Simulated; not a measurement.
**Selenium (P3_121, 3 atoms a cell): given cell or relaxed cell?**

How far does the choice of cell move the gap? The case is Selenium (P3_121, 3 atoms a cell).

Main program and level: unnamed code; PBE, HSE06 and G0W0, plane waves, PAW.

**Experimental background.**

- Gap 1.68 eV: quasiparticle gap from dI/dV; STS; 78 K; film (ultrathin trigonal Se film on Te film) (“Selenium / Tellurium Two-Dimensional Structures: from Isovalent Se Dopants in Te to Atomically Thin Se Films”, 2023, arxiv:2307.02723).

- Gap 1.95 ± 0.04 eV: optical gap from Tauc plot, consistent with EQE derivative; UV-vis absorption; film (evaporated film annealed at 200 C for 2 min) (“Ultrathin high band gap solar cells with improved efficiencies from the world’s oldest photovoltaic material”, 2017, pmc:5613033).

Report form: the programs' logs are mostly left out.

### 1. Starting point

It takes space group P3_121 (No. 152, trigonal). The conventional cell has a = 4.366 Å, b = 4.366 Å, c = 4.954 Å, α = 90.00°, β = 90.00°, γ = 120.00°. Nearest to Se lie 2 Se at 2.37 Å.

Structure file:

```cif
data_structure
_symmetry_space_group_name_H-M 'P3_121'
_symmetry_Int_Tables_number 152
_cell_length_a 4.3662
_cell_length_b 4.3662
_cell_length_c 4.9536
_cell_angle_alpha 90.000
_cell_angle_beta 90.000
_cell_angle_gamma 120.000
_cell_volume 81.78
loop_
_atom_site_label
_atom_site_type_symbol
_atom_site_symmetry_multiplicity
_atom_site_Wyckoff_symbol
_atom_site_fract_x
_atom_site_fract_y
_atom_site_fract_z
_atom_site_occupancy
Se1 Se 3 a 0.22540 0.00000 0.33333 1
```

The cell and positions come from the Crystallography Open Database and are kept as given unless a step says otherwise.

### 2. PBE bands at the given cell

Levels along a band path, at the cheap level, show where the edges lie and whether the meshes to come will hold them.

This step: DFT, PBE, plane waves, PAW; PAW set soft_1.

input.yaml

```yaml
crystal:
  lattice:
    - [4.3662, 0.0, 0.0]
    - [-2.1831, 3.781240118, 0.0]
    - [0.0, 0.0, 4.9536]
  atoms:
    - { symbol: Se, position: [0.2254, 0.0, 0.3333333333] }
    - { symbol: Se, position: [0.0, 0.2254, 0.6666666667] }
    - { symbol: Se, position: [0.7746, 0.7746, 0.0] }
kpoints:
  mp_grid: { grid: [6, 6, 6] }
  band_path:
    path:
      - [[0.0, 0.0, 0.0], [0.5, 0.0, 0.0], [0.33333333, 0.33333333, 0.0], [0.0, 0.0, 0.0], [0.0, 0.0, 0.5], [0.5, 0.0, 0.5], [0.33333333, 0.33333333, 0.5], [0.0, 0.0, 0.5]]
      - [[0.5, 0.0, 0.5], [0.5, 0.0, 0.0]]
      - [[0.33333333, 0.33333333, 0.5], [0.33333333, 0.33333333, 0.0]]
    npoints: 10
hamiltonian:
  xc: pbe
  pseudopotentials: { kind: paw, paw: { folder: soft_1 } }
scf:
  occupations: { method: fermi_dirac, width: 0.02 }
  n_extra_bands: 5
output:
  eigenvalues: true
  forces: true
  stress: true
  write_density: true
  write_potential: true
  elf: true
  volumetric_format: npy
```

The run is started by

```bash
$ dft run input.yaml --threads 3 --pin off --max-ram 92160MiB --backend cuda --events-out ev --progress --plain --runs-dir out --devices 1 --max-vram 13GiB
```

Run time: 7.8 s. Hardware: 1 × NVIDIA H100 80GB HBM3 (shared by 6 runs) with 3 threads of AMD EPYC 7R13 (Zen 3), shared host; peak memory 0.97 GiB.

Numbers from this step:

* pressure: 2.776 GPa
* filled bands: 24
* gap: 1.022 eV
* valence top at: L
* conduction bottom at: H
* least direct gap: 1.211 eV

The gap is indirect, with the least direct gap 0.19 eV higher.

### 3. Relaxing cell and ions

Gaps follow bond lengths, so the structure is brought to rest first.

This step: DFT, PBE-D3(BJ), plane waves, PAW; PAW set soft_1.

input.yaml

```yaml
crystal:
  lattice:
    - [4.3662, 0.0, 0.0]
    - [-2.1831, 3.781240118, 0.0]
    - [0.0, 0.0, 4.9536]
  atoms:
    - { symbol: Se, position: [0.2254, 0.0, 0.3333333333] }
    - { symbol: Se, position: [0.0, 0.2254, 0.6666666667] }
    - { symbol: Se, position: [0.7746, 0.7746, 0.0] }
kpoints:
  mp_grid: { grid: [6, 6, 4] }
hamiltonian:
  xc: pbe
  dispersion: d3bj
  pseudopotentials: { kind: paw, paw: { folder: soft_1 } }
scf:
  occupations: { method: fermi_dirac, width: 0.02 }
relax:
  f_tol: 0.01
  max_steps: 60
  cell: {}
```

The job ended after 13 s (1 × NVIDIA H100 80GB HBM3 (shared by 6 runs) with 3 threads; peak memory 0.97 GiB).

The steps of the relaxation:

| step | energy less that of the first step (eV) | largest force component (eV/Å) | pressure (GPa) | volume (Å³) |
| --- | --- | --- | --- | --- |
| 1 | 0.0000 | 0.4164 | 0.73 | 81.78 |
| 2 | -0.0464 | 0.1699 | 0.57 | 77.17 |
| 3 | -0.0725 | 0.0207 | 0.28 | 73.58 |
| 4 | -0.0729 | 0.0293 | -0.30 | 74.03 |
| 5 | -0.0733 | 0.0050 | 0.01 | 73.49 |
| 6* | -0.0727 | 0.0047 | 0.00 | 73.49 |

Relaxation steps marked * repeat the geometry before them on a plane-wave basis chosen anew for their cell, so energy and pressure can jump there.

Forces are held to the 6 operations that the run works with; a distortion that breaks them can't arise in this run.

| conventional cell, symmetrised | before | after | change |
| --- | --- | --- | --- |
| a (Å) | 4.366 | 4.068 | -6.8 % |
| b (Å) | 4.366 | 4.068 | -6.8 % |
| c (Å) | 4.954 | 5.127 | +3.5 % |
| volume (Å³/atom) | 27.26 | 24.50 | -10.1 % |

The atoms that moved most (Å, as changes of fractional coordinates times the final cell):

| atom | dx | dy | dz | length |
| --- | --- | --- | --- | --- |
| Se1 | 0.089 | 0.000 | 0.000 | 0.089 |
| Se2 | -0.045 | 0.077 | 0.000 | 0.089 |
| Se3 | -0.045 | -0.077 | 0.000 | 0.089 |

Final coordinates:

```
Se
1.0
     4.06826    0.00000    0.00000
    -2.03413    3.52322    0.00000
     0.00000    0.00000    5.12744
Se
3
Direct
  0.24731 0.00000 0.33333
  0.00000 0.24731 0.66667
  0.75269 0.75269 0.00000
```

### 4. PBE at the relaxed cell

This step: DFT, PBE, plane waves, PAW; PAW set soft_1.

input.yaml

```yaml
crystal:
  lattice:
    - [4.0682621775, 0.0, 0.0]
    - [-2.0341310888, 3.523218395, 0.0]
    - [0.0, 0.0, 5.1274373202]
  atoms:
    - { symbol: Se, position: [0.2473091893, 0.0, 0.3333333333] }
    - { symbol: Se, position: [0.0, 0.2473091893, 0.6666666667] }
    - { symbol: Se, position: [0.7526908107, 0.7526908107, 0.0] }
kpoints:
  mp_grid: { grid: [6, 6, 4] }
  band_path:
    path:
      - [[0.0, 0.0, 0.0], [0.5, 0.0, 0.0], [0.33333333, 0.33333333, 0.0], [0.0, 0.0, 0.0], [0.0, 0.0, 0.5], [0.5, 0.0, 0.5], [0.33333333, 0.33333333, 0.5], [0.0, 0.0, 0.5]]
      - [[0.5, 0.0, 0.5], [0.5, 0.0, 0.0]]
      - [[0.33333333, 0.33333333, 0.5], [0.33333333, 0.33333333, 0.0]]
    npoints: 10
hamiltonian:
  xc: pbe
  pseudopotentials: { kind: paw, paw: { folder: soft_1 } }
scf:
  occupations: { method: fermi_dirac, width: 0.02 }
  n_extra_bands: 5
output:
  eigenvalues: true
  forces: true
  stress: true
  write_density: true
  write_potential: true
  elf: true
  volumetric_format: npy
```

Wall time 7.7 s (1 × NVIDIA H100 80GB HBM3 (shared by 6 runs) with 3 threads); peak memory 0.94 GiB.

This step gave:

- pressure: 2.485 GPa
- gap: 0.4741 eV
- valence top at: k = (0.367, 0.267, 0.500)
- conduction bottom at: H
- least direct gap: 0.5365 eV

The gap is indirect, with the least direct gap 0.06 eV higher.

### 5. HSE06 at the relaxed cell

HSE06 mixes in a quarter of exact exchange at short range. Exchange couples all pairs of k points, which makes a full band path dear, so levels are read on the mesh and at chosen points.

This step: DFT, HSE06, plane waves, PAW; PAW set soft_1.

input.yaml

```yaml
crystal:
  lattice:
    - [4.0682621775, 0.0, 0.0]
    - [-2.0341310888, 3.523218395, 0.0]
    - [0.0, 0.0, 5.1274373202]
  atoms:
    - { symbol: Se, position: [0.2473091893, 0.0, 0.3333333333] }
    - { symbol: Se, position: [0.0, 0.2473091893, 0.6666666667] }
    - { symbol: Se, position: [0.7526908107, 0.7526908107, 0.0] }
kpoints:
  mp_grid: { grid: [6, 6, 4] }
  band_path:
    path:
      - [0.0, 0.0, 0.0]
      - [0.5, 0.0, 0.0]
      - [0.33333333, 0.33333333, 0.0]
      - [0.0, 0.0, 0.5]
      - [0.5, 0.0, 0.5]
      - [0.33333333, 0.33333333, 0.5]
      - [0.349999997, 0.299999997, 0.5]
      - [0.366666664, 0.266666664, 0.5]
    npoints: 1
hamiltonian:
  xc: hse06
  pseudopotentials: { kind: paw, paw: { folder: soft_1 } }
scf:
  occupations: { method: fixed }
  n_extra_bands: 5
output:
  eigenvalues: true
```

Wall time 51 s (1 × NVIDIA H100 80GB HBM3 (shared by 6 runs) with 3 threads); peak memory 1.4 GiB; 55 s of CPU time.

Numbers from this step:

```yaml
gap: 1.120 eV
valence_top_at: v'
conduction_bottom_at: H
least_direct_gap: 1.200 eV
```

The gap stands +0.65 eV against PBE.

### 6. G0W0 at the relaxed cell

Now the one-shot GW correction: screening in the RPA, then the self-energy of the levels asked for. This step takes PAW set soft_1 files.

This step: G0W0 on PBE, plane waves, PAW; PAW set soft_1.

input.yaml

```yaml
crystal:
  lattice:
    - [4.0682621775, 0.0, 0.0]
    - [-2.0341310888, 3.523218395, 0.0]
    - [0.0, 0.0, 5.1274373202]
  atoms:
    - { symbol: Se, position: [0.2473091893, 0.0, 0.3333333333] }
    - { symbol: Se, position: [0.0, 0.2473091893, 0.6666666667] }
    - { symbol: Se, position: [0.7526908107, 0.7526908107, 0.0] }
kpoints:
  mp_grid: { grid: [6, 6, 4] }
hamiltonian:
  xc: pbe
  pseudopotentials: { kind: paw, paw: { folder: soft_1 } }
scf:
  occupations: { method: fixed }
gw:
  n_empty_bands: 219
  ecut_chi: 120
  qp_bands: [v2, c2]
  qp_kpoints: band_edges
  screening: { model: contour_deformation }
```

Run time: 82 s. Hardware: 1 × NVIDIA H100 80GB HBM3 (shared by 6 runs) with 3 threads; peak memory 1.4 GiB.

Numbers from this step:

```yaml
bands_summed: 243
rpa_eps_infinity_on_this_mesh_eigenvalues: 25.59, 31.02, 31.02
plane_waves_in_the_screening_matrix: 225
g0w0_gap_on_the_mesh: 0.9698 eV
k_of_the_valence_top: 0.3333, 0.3333, -0.5
k_of_the_conduction_bottom: 0.3333, 0.3333, -0.5
starting_gap_on_the_mesh: 0.5365 eV
least_direct_g0w0_gap_on_the_computed_points: 0.9698 eV
```

The gap on the mesh goes from 0.54 eV to 0.97 eV, a correction of +0.43 eV. Between the two edge states, bare exchange in place of the xc potential would open the gap by 4.81 eV, and correlation takes back 4.38 eV. The start differs from the 0.47 eV found before because this mesh misses an edge.

### 7. G0W0 at the given cell

input.yaml, the sections that differ from step 6:

```yaml
crystal:
  lattice:
    - [4.3662, 0.0, 0.0]
    - [-2.1831, 3.781240118, 0.0]
    - [0.0, 0.0, 4.9536]
  atoms:
    - { symbol: Se, position: [0.2254, 0.0, 0.3333333333] }
    - { symbol: Se, position: [0.0, 0.2254, 0.6666666667] }
    - { symbol: Se, position: [0.7746, 0.7746, 0.0] }
gw:
  n_empty_bands: 244
  ecut_chi: 120
  qp_bands: [v2, c2]
  qp_kpoints: band_edges
  screening: { model: contour_deformation }
# kpoints, hamiltonian, scf: as in step 6
```

Run time: 96 s. Hardware: 1 × NVIDIA H100 80GB HBM3 (shared by 6 runs) with 3 threads; peak memory 1.5 GiB; 2.8 min of CPU time.

This step gave:

```yaml
bands_summed: 268
rpa_eps_infinity_on_this_mesh_eigenvalues: 9.138, 9.138, 13.71
plane_waves_in_the_screening_matrix: 237
g0w0_gap_on_the_mesh: 1.711 eV
k_of_the_valence_top: 0, -0.5, -0.5
k_of_the_conduction_bottom: 0.3333, 0.3333, -0.5
starting_gap_on_the_mesh: 1.022 eV
least_direct_g0w0_gap_on_the_computed_points: 1.970 eV
```

The gap on the mesh goes from 1.02 eV to 1.71 eV, a correction of +0.69 eV. Between the two edge states, bare exchange in place of the xc potential would open the gap by 5.37 eV, and correlation takes back 4.68 eV.

### 8. Together

G0W0 rows are gaps on the mesh, lowered by the amount that the mesh misses the start's edges, a rough step that assumes the same correction there.

| level | given cell (eV) | relaxed cell (eV) | change (eV) |
| --- | --- | --- | --- |
| PBE | 1.02 | 0.47 | −0.55 |
| HSE06 | - | 1.12 | - |
| G0W0@PBE | 1.71 | 0.91 | −0.80 |

### 9. Outcome

| Item | Value |
| --- | --- |
| volume change | −10.1 % |
| PBE, given cell | 1.02 eV |
| PBE, relaxed cell | 0.47 eV |
| HSE06, relaxed cell | 1.12 eV |
| G0W0@PBE, relaxed cell | 0.91 eV |
| G0W0@PBE, given cell | 1.71 eV |
| known limits | not at the basis limit; no spin-orbit coupling |

What this shows: Relaxation changes the volume by −10.1 % and the gap by −0.55 eV (PBE) and −0.80 eV (G0W0@PBE). Against experiment, by G0W0@PBE at the given cell: the gap of 1.71 eV lies +0.03 eV from the measured 1.68 eV (electronic, 78 K, 2023); the gap of 1.71 eV lies −0.24 eV from the measured 1.95 ± 0.04 eV (optical, 2017). An exciton line or allowed optical edge lies below the quasiparticle gap by the binding energy; a forbidden edge can push the onset above it. The calculation has static nuclei and no excitons; a measured gap holds zero-point and thermal motion, which mostly lowers it. Bands and cutoff are finite, so the gap is not at the basis limit. The miss can reach some tenths of an eV and take either sign; the mesh is an error of its own. The many-body steps are scalar-relativistic: spin-orbit coupling is not in them.

[Paths, hosts, dates, memory and timing lines, banners, echoed tables and standing remarks are left out of the program output.]

[Logs are printed without paths, hosts, clocks, repeated set-up lines and the standing remarks that a program may print on its own settings, such as how far it seeks lower states.]

[Runs of the session that timed out or met a known fault of the program may be left out.]

[Cells called generated may have been cut or substituted from an entry of the Crystallography Open Database or the Materials Project.]

[Hosts, paths, dates, database ids (printed as entryN), source tags and the programs' standing remarks are cut or masked in the printed files.]
